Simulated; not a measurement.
# Collinear magnetic orders of NiO, part 2 of 2

Does NiO prefer parallel or opposed moments?

Plane-wave spin-polarised DFT; first run at PBE with U = 6 eV on Ni d; each input names its own settings.

So far, largest site moment (μB): step 2 (start 1: ferro +) 1.72; step 3 (start 2: antiferro q=(0,1/2,1/2) +−) 1.72.

## (4) Order 3, typed as antiferro q=(0,0,1/2) +−

Level of this step: PBE with U = 6 eV on Ni d; plane-wave spin-polarised DFT, collinear, default PAW files, self-consistent single point.

The density is converged from the given moments; the state reached depends on that start.

To compare like with like, the orbital state of the lowest run so far is carried over.

This order needs a doubled cell of 4 atoms.

This run holds the same structure in another cell (b 5.900 → 2.950 Å, c 5.109 → 5.900 Å, α 30.0 → 60.0°, β 54.7 → 60.0°).

The input, input.yaml:

```yaml
crystal:
  lattice:
    - [0.0, 2.0859016414, 2.0859016414]
    - [2.0859016414, 0.0, 2.0859016414]
    - [4.1718032828, 4.1718032828, 0.0]
  atoms:
    - { symbol: Ni, position: [0.0, 0.0, 0.0], spin: 2.0 }
    - { symbol: Ni, position: [0.0, 0.0, 0.5], spin: -2.0 }
    - { symbol: O, position: [0.5, 0.5, 0.25] }
    - { symbol: O, position: [0.5, 0.5, 0.75] }
magnetization:
  spin_polarized: true
kpoints:
  mp_grid: { grid: [12, 12, 6] }
hamiltonian:
  xc: pbe
  hubbard:
    occupation_matrices:
      a0_more:
        matrix:
          - [0.9974, 0.0, 0.0, 0.0, 0.0]
          - [0.0, 0.998, 0.0, 0.0, 0.0]
          - [0.0, 0.0, 0.998, 0.0, 0.0]
          - [0.0, 0.0, 0.0, 0.9974, 0.0]
          - [0.0, 0.0, 0.0, 0.0, 0.998]
      a0_less:
        matrix:
          - [0.1341, 0.0, 0.0, 0.0, 0.0]
          - [0.0, 0.9973, 0.0, 0.0, 0.0]
          - [0.0, 0.0, 0.9973, 0.0, 0.0]
          - [0.0, 0.0, 0.0, 0.1341, 0.0]
          - [0.0, 0.0, 0.0, 0.0, 0.9973]
    sites:
      - { site: 0, l: d, u_eff: 6.0, starting_ns: [{ spin: up, occupation_matrix: a0_more }, { spin: down, occupation_matrix: a0_less }] }
      - { site: 1, l: d, u_eff: 6.0, starting_ns: [{ spin: up, occupation_matrix: a0_less }, { spin: down, occupation_matrix: a0_more }] }
scf:
  occupations: { method: fermi_dirac, width: 0.1 }
  lower_state_search: "off"
checkpoint:
  write: ground.run
  compress: false
  write_wavefunctions: false
  write_every: 100000
```

Run with:

```sh
dft run input.yaml --threads 2 --pin off --max-ram 5120MiB --backend cpu --events-out ev --progress --plain --runs-dir out
```

Numbers of over 12 decimals in the logs are rounded to 6 here.

Log:

```text
[...]
Crystal: 4 atoms, lattice volume = 36.303 Å³
Basis set: ecut = 420 eV, 683 PW (Γ)
Bands: 32, of which v1, the nominal top of the filled ones, is band 24 counted from 1 (23 counted from 0)
Symmetry: 12 space group operations
[...]
k-points: 98 of 864
[...]
Starting moments: Σ|m| = 4 μB on 2 of 4 sites
[...]
Free energy (F): -12809.606814 eV
[...]
Internal energy: -12809.606814 eV  (E = F + TS)
E sigma→0 (E₀):  -12809.606814 eV
Entropy (-TS):   -0.000000 eV (-0.000 meV/atom)
Fermi energy:    14.779136 eV
[...]
--- Specified on-site occupations, and those of the state reported ---
  electrons in the specified blocks: 16.4978 specified, 16.5696 found
[...]
Occupation matrices written to <dir>
[key lines of the parts left out:]
SCF converged after 13 iterations
Magnetization: 0.0000 μB (24.0000 up, 24.0000 down)
```

It took 9.9 s on 2 threads of Arm Neoverse N1, shared host; peak memory 0.48 GiB.

Site moment by atom:

```
atom  site moment (μB)
 Ni1              1.66
 Ni2             -1.66
  O3              0.00
  O4              0.00
```

The run ends antiferromagnetic, with moments up to 1.66 μB, 52.5 meV an atom below the first run in free energy.

## (5) Start 4: ferro +

An open shell under U can end in several orbital states, so this order is run again from the occupation matrices of the lowest run so far.

The input, input.yaml:

```yaml
crystal:
  lattice:
    - [0.0, 2.0859016414, 2.0859016414]
    - [2.0859016414, 0.0, 2.0859016414]
    - [2.0859016414, 2.0859016414, 0.0]
  atoms:
    - { symbol: Ni, position: [0.0, 0.0, 0.0], spin: 2.0 }
    - { symbol: O, position: [0.5, 0.5, 0.5] }
magnetization:
  spin_polarized: true
kpoints:
  mp_grid: { grid: [12, 12, 12] }
hamiltonian:
  xc: pbe
  hubbard:
    occupation_matrices:
      a0_more:
        matrix:
          - [0.9944, 0.0, 0.0, 0.0, 0.0]
          - [0.0, 0.998, 0.0, 0.0, 0.0]
          - [0.0, 0.0, 0.998, 0.0, 0.0]
          - [0.0, 0.0, 0.0, 0.9944, 0.0]
          - [0.0, 0.0, 0.0, 0.0, 0.998]
      a0_less:
        matrix:
          - [0.1544, 0.0, 0.0, 0.0, 0.0001]
          - [0.0, 0.9971, 0.0, -0.0001, 0.0]
          - [0.0, 0.0, 0.9971, 0.0001, 0.0]
          - [0.0, -0.0001, 0.0001, 0.1544, 0.0]
          - [0.0001, 0.0, 0.0, 0.0, 0.9971]
    sites:
      - { site: 0, l: d, u_eff: 6.0, starting_ns: [{ spin: up, occupation_matrix: a0_more }, { spin: down, occupation_matrix: a0_less }] }
scf:
  occupations: { method: fermi_dirac, width: 0.1 }
  lower_state_search: "off"
checkpoint:
  write: ground.run
  compress: false
  write_wavefunctions: false
  write_every: 100000
```

Log:

```text
[...]
Free energy (F): -6404.698484 eV
[...]
Internal energy: -6404.698482 eV  (E = F + TS)
E sigma→0 (E₀):  -6404.698483 eV
Entropy (-TS):   -0.000001 eV (-0.001 meV/atom)
Fermi energy:    14.951338 eV
[...]
--- Specified on-site occupations, and those of the state reported ---
  electrons in the specified blocks: 8.2829 specified, 8.2511 found
[...]
Occupation matrices written to <dir>
[key lines of the parts left out:]
SCF converged after 11 iterations
Magnetization: 2.0000 μB (13.0000 up, 11.0000 down)
```

Wall time 22 s (2 threads); peak memory 0.56 GiB.

The run ends ferromagnetic, with moments up to 1.72 μB.

It ends on the same state as the earlier run of this order.

## (6) Run 5 (antiferro q=(0,1/2,1/2) +−)

The same order again, its shells started from the orbital state of the lowest run.

Edit input.yaml of step 5 so:

```diff
@@ -3,6 +3,8 @@
     - [0.0, 2.0859016414, 2.0859016414]
-    - [2.0859016414, 0.0, 2.0859016414]
-    - [2.0859016414, 2.0859016414, 0.0]
+    - [4.1718032828, 0.0, 4.1718032828]
+    - [4.1718032828, 2.0859016414, 2.0859016414]
   atoms:
     - { symbol: Ni, position: [0.0, 0.0, 0.0], spin: 2.0 }
+    - { symbol: Ni, position: [0.0, 0.5, 0.0], spin: -2.0 }
+    - { symbol: O, position: [0.5, 0.0, 0.5] }
     - { symbol: O, position: [0.5, 0.5, 0.5] }
@@ -11,3 +13,3 @@
 kpoints:
-  mp_grid: { grid: [12, 12, 12] }
+  mp_grid: { grid: [12, 6, 12] }
 hamiltonian:
@@ -32,2 +34,3 @@
       - { site: 0, l: d, u_eff: 6.0, starting_ns: [{ spin: up, occupation_matrix: a0_more }, { spin: down, occupation_matrix: a0_less }] }
+      - { site: 1, l: d, u_eff: 6.0, starting_ns: [{ spin: up, occupation_matrix: a0_less }, { spin: down, occupation_matrix: a0_more }] }
 scf:
```

Log:

```text
[...]
Crystal: 4 atoms, lattice volume = 36.303 Å³
Basis set: ecut = 420 eV, 681 PW (Γ), FFT grids on a1, a2−a3, −a1+a3
Bands: 32, of which v1, the nominal top of the filled ones, is band 24 counted from 1 (23 counted from 0)
Symmetry: 2 space group operations
k-points: 436 of 864
[...]
Starting moments: Σ|m| = 4 μB on 2 of 4 sites
[...]
Free energy (F): -12809.376435 eV
[...]
Internal energy: -12809.376433 eV  (E = F + TS)
E sigma→0 (E₀):  -12809.376434 eV
Entropy (-TS):   -0.000002 eV (-0.001 meV/atom)
Fermi energy:    15.062383 eV
[...]
--- Specified on-site occupations, and those of the state reported ---
  electrons in the specified blocks: 16.5658 specified, 16.4902 found
[...]
Occupation matrices written to <dir>
[key lines of the parts left out:]
SCF converged after 11 iterations
Magnetization: 0.0000 μB (24.0000 up, 24.0000 down)
```

Run time: 30 s. Hardware: 2 threads; peak memory 0.96 GiB.

The run ends antiferromagnetic, with moments up to 1.72 μB, 5.13 meV an atom above the first run in free energy.

It ends on the same state as the earlier run of this order.

## (7) The states side by side

Lowest of the starts tried; no proof of the ground state. Ranking, by row:

```
               typed order        final state  order kept  energy over the lowest (meV an atom)  energy (meV a magnetic atom)  largest moment (μB)  net moment (μB a cell)  atoms
  antiferro q=(0,0,1/2) +-  antiferromagnetic         yes                                     0                             0                 1.66                       0      4
                   ferro +      ferromagnetic         yes                                 52.46                         104.9                1.717                       2      2
antiferro q=(0,1/2,1/2) +-  antiferromagnetic         yes                                 57.59                         115.2                1.724                       0      4
```

## (8) Outcome

* lowest state found: antiferromagnetic (typed antiferro q=(0,0,1/2) +−)
* largest site moment in that state: 1.66 μB
* net moment a cell in that state: 0 μB
* next state: ferromagnetic, 105 meV a magnetic atom higher

What this shows: Of the runs that finished, the antiferromagnetic state from the start «antiferro q=(0,0,1/2) +−» lies lowest, with moments up to 1.66 μB, 105 meV a magnetic atom below the next, a ferromagnetic state. The moments on Ni change by no more than 4 % between the orders, so they keep their size.

What this leaves open: Only 3 distinct collinear end states were compared; further patterns, canted and longer-period orders are not in the ranking. The cell is a database entry; whether it is the phase that this substance takes at low temperature was not checked, so the results belong to this structure alone. The program's own search for lower states was off in the run that this rests on.

[Logs and program files are shortened in this print: banners, set-up blocks, solver, clock and traceback lines can be left out without a mark of their own.]

[Logs are printed without paths, hosts, clocks, repeated set-up lines and the standing remarks that a program may print on its own settings, such as how far it seeks lower states.]

[Hosts, paths, dates, database ids (printed as entryN), source tags and the programs' standing remarks are cut or masked in the printed files.]

[Where a cell is said to come from a database of computed structures, the database is the Materials Project.]
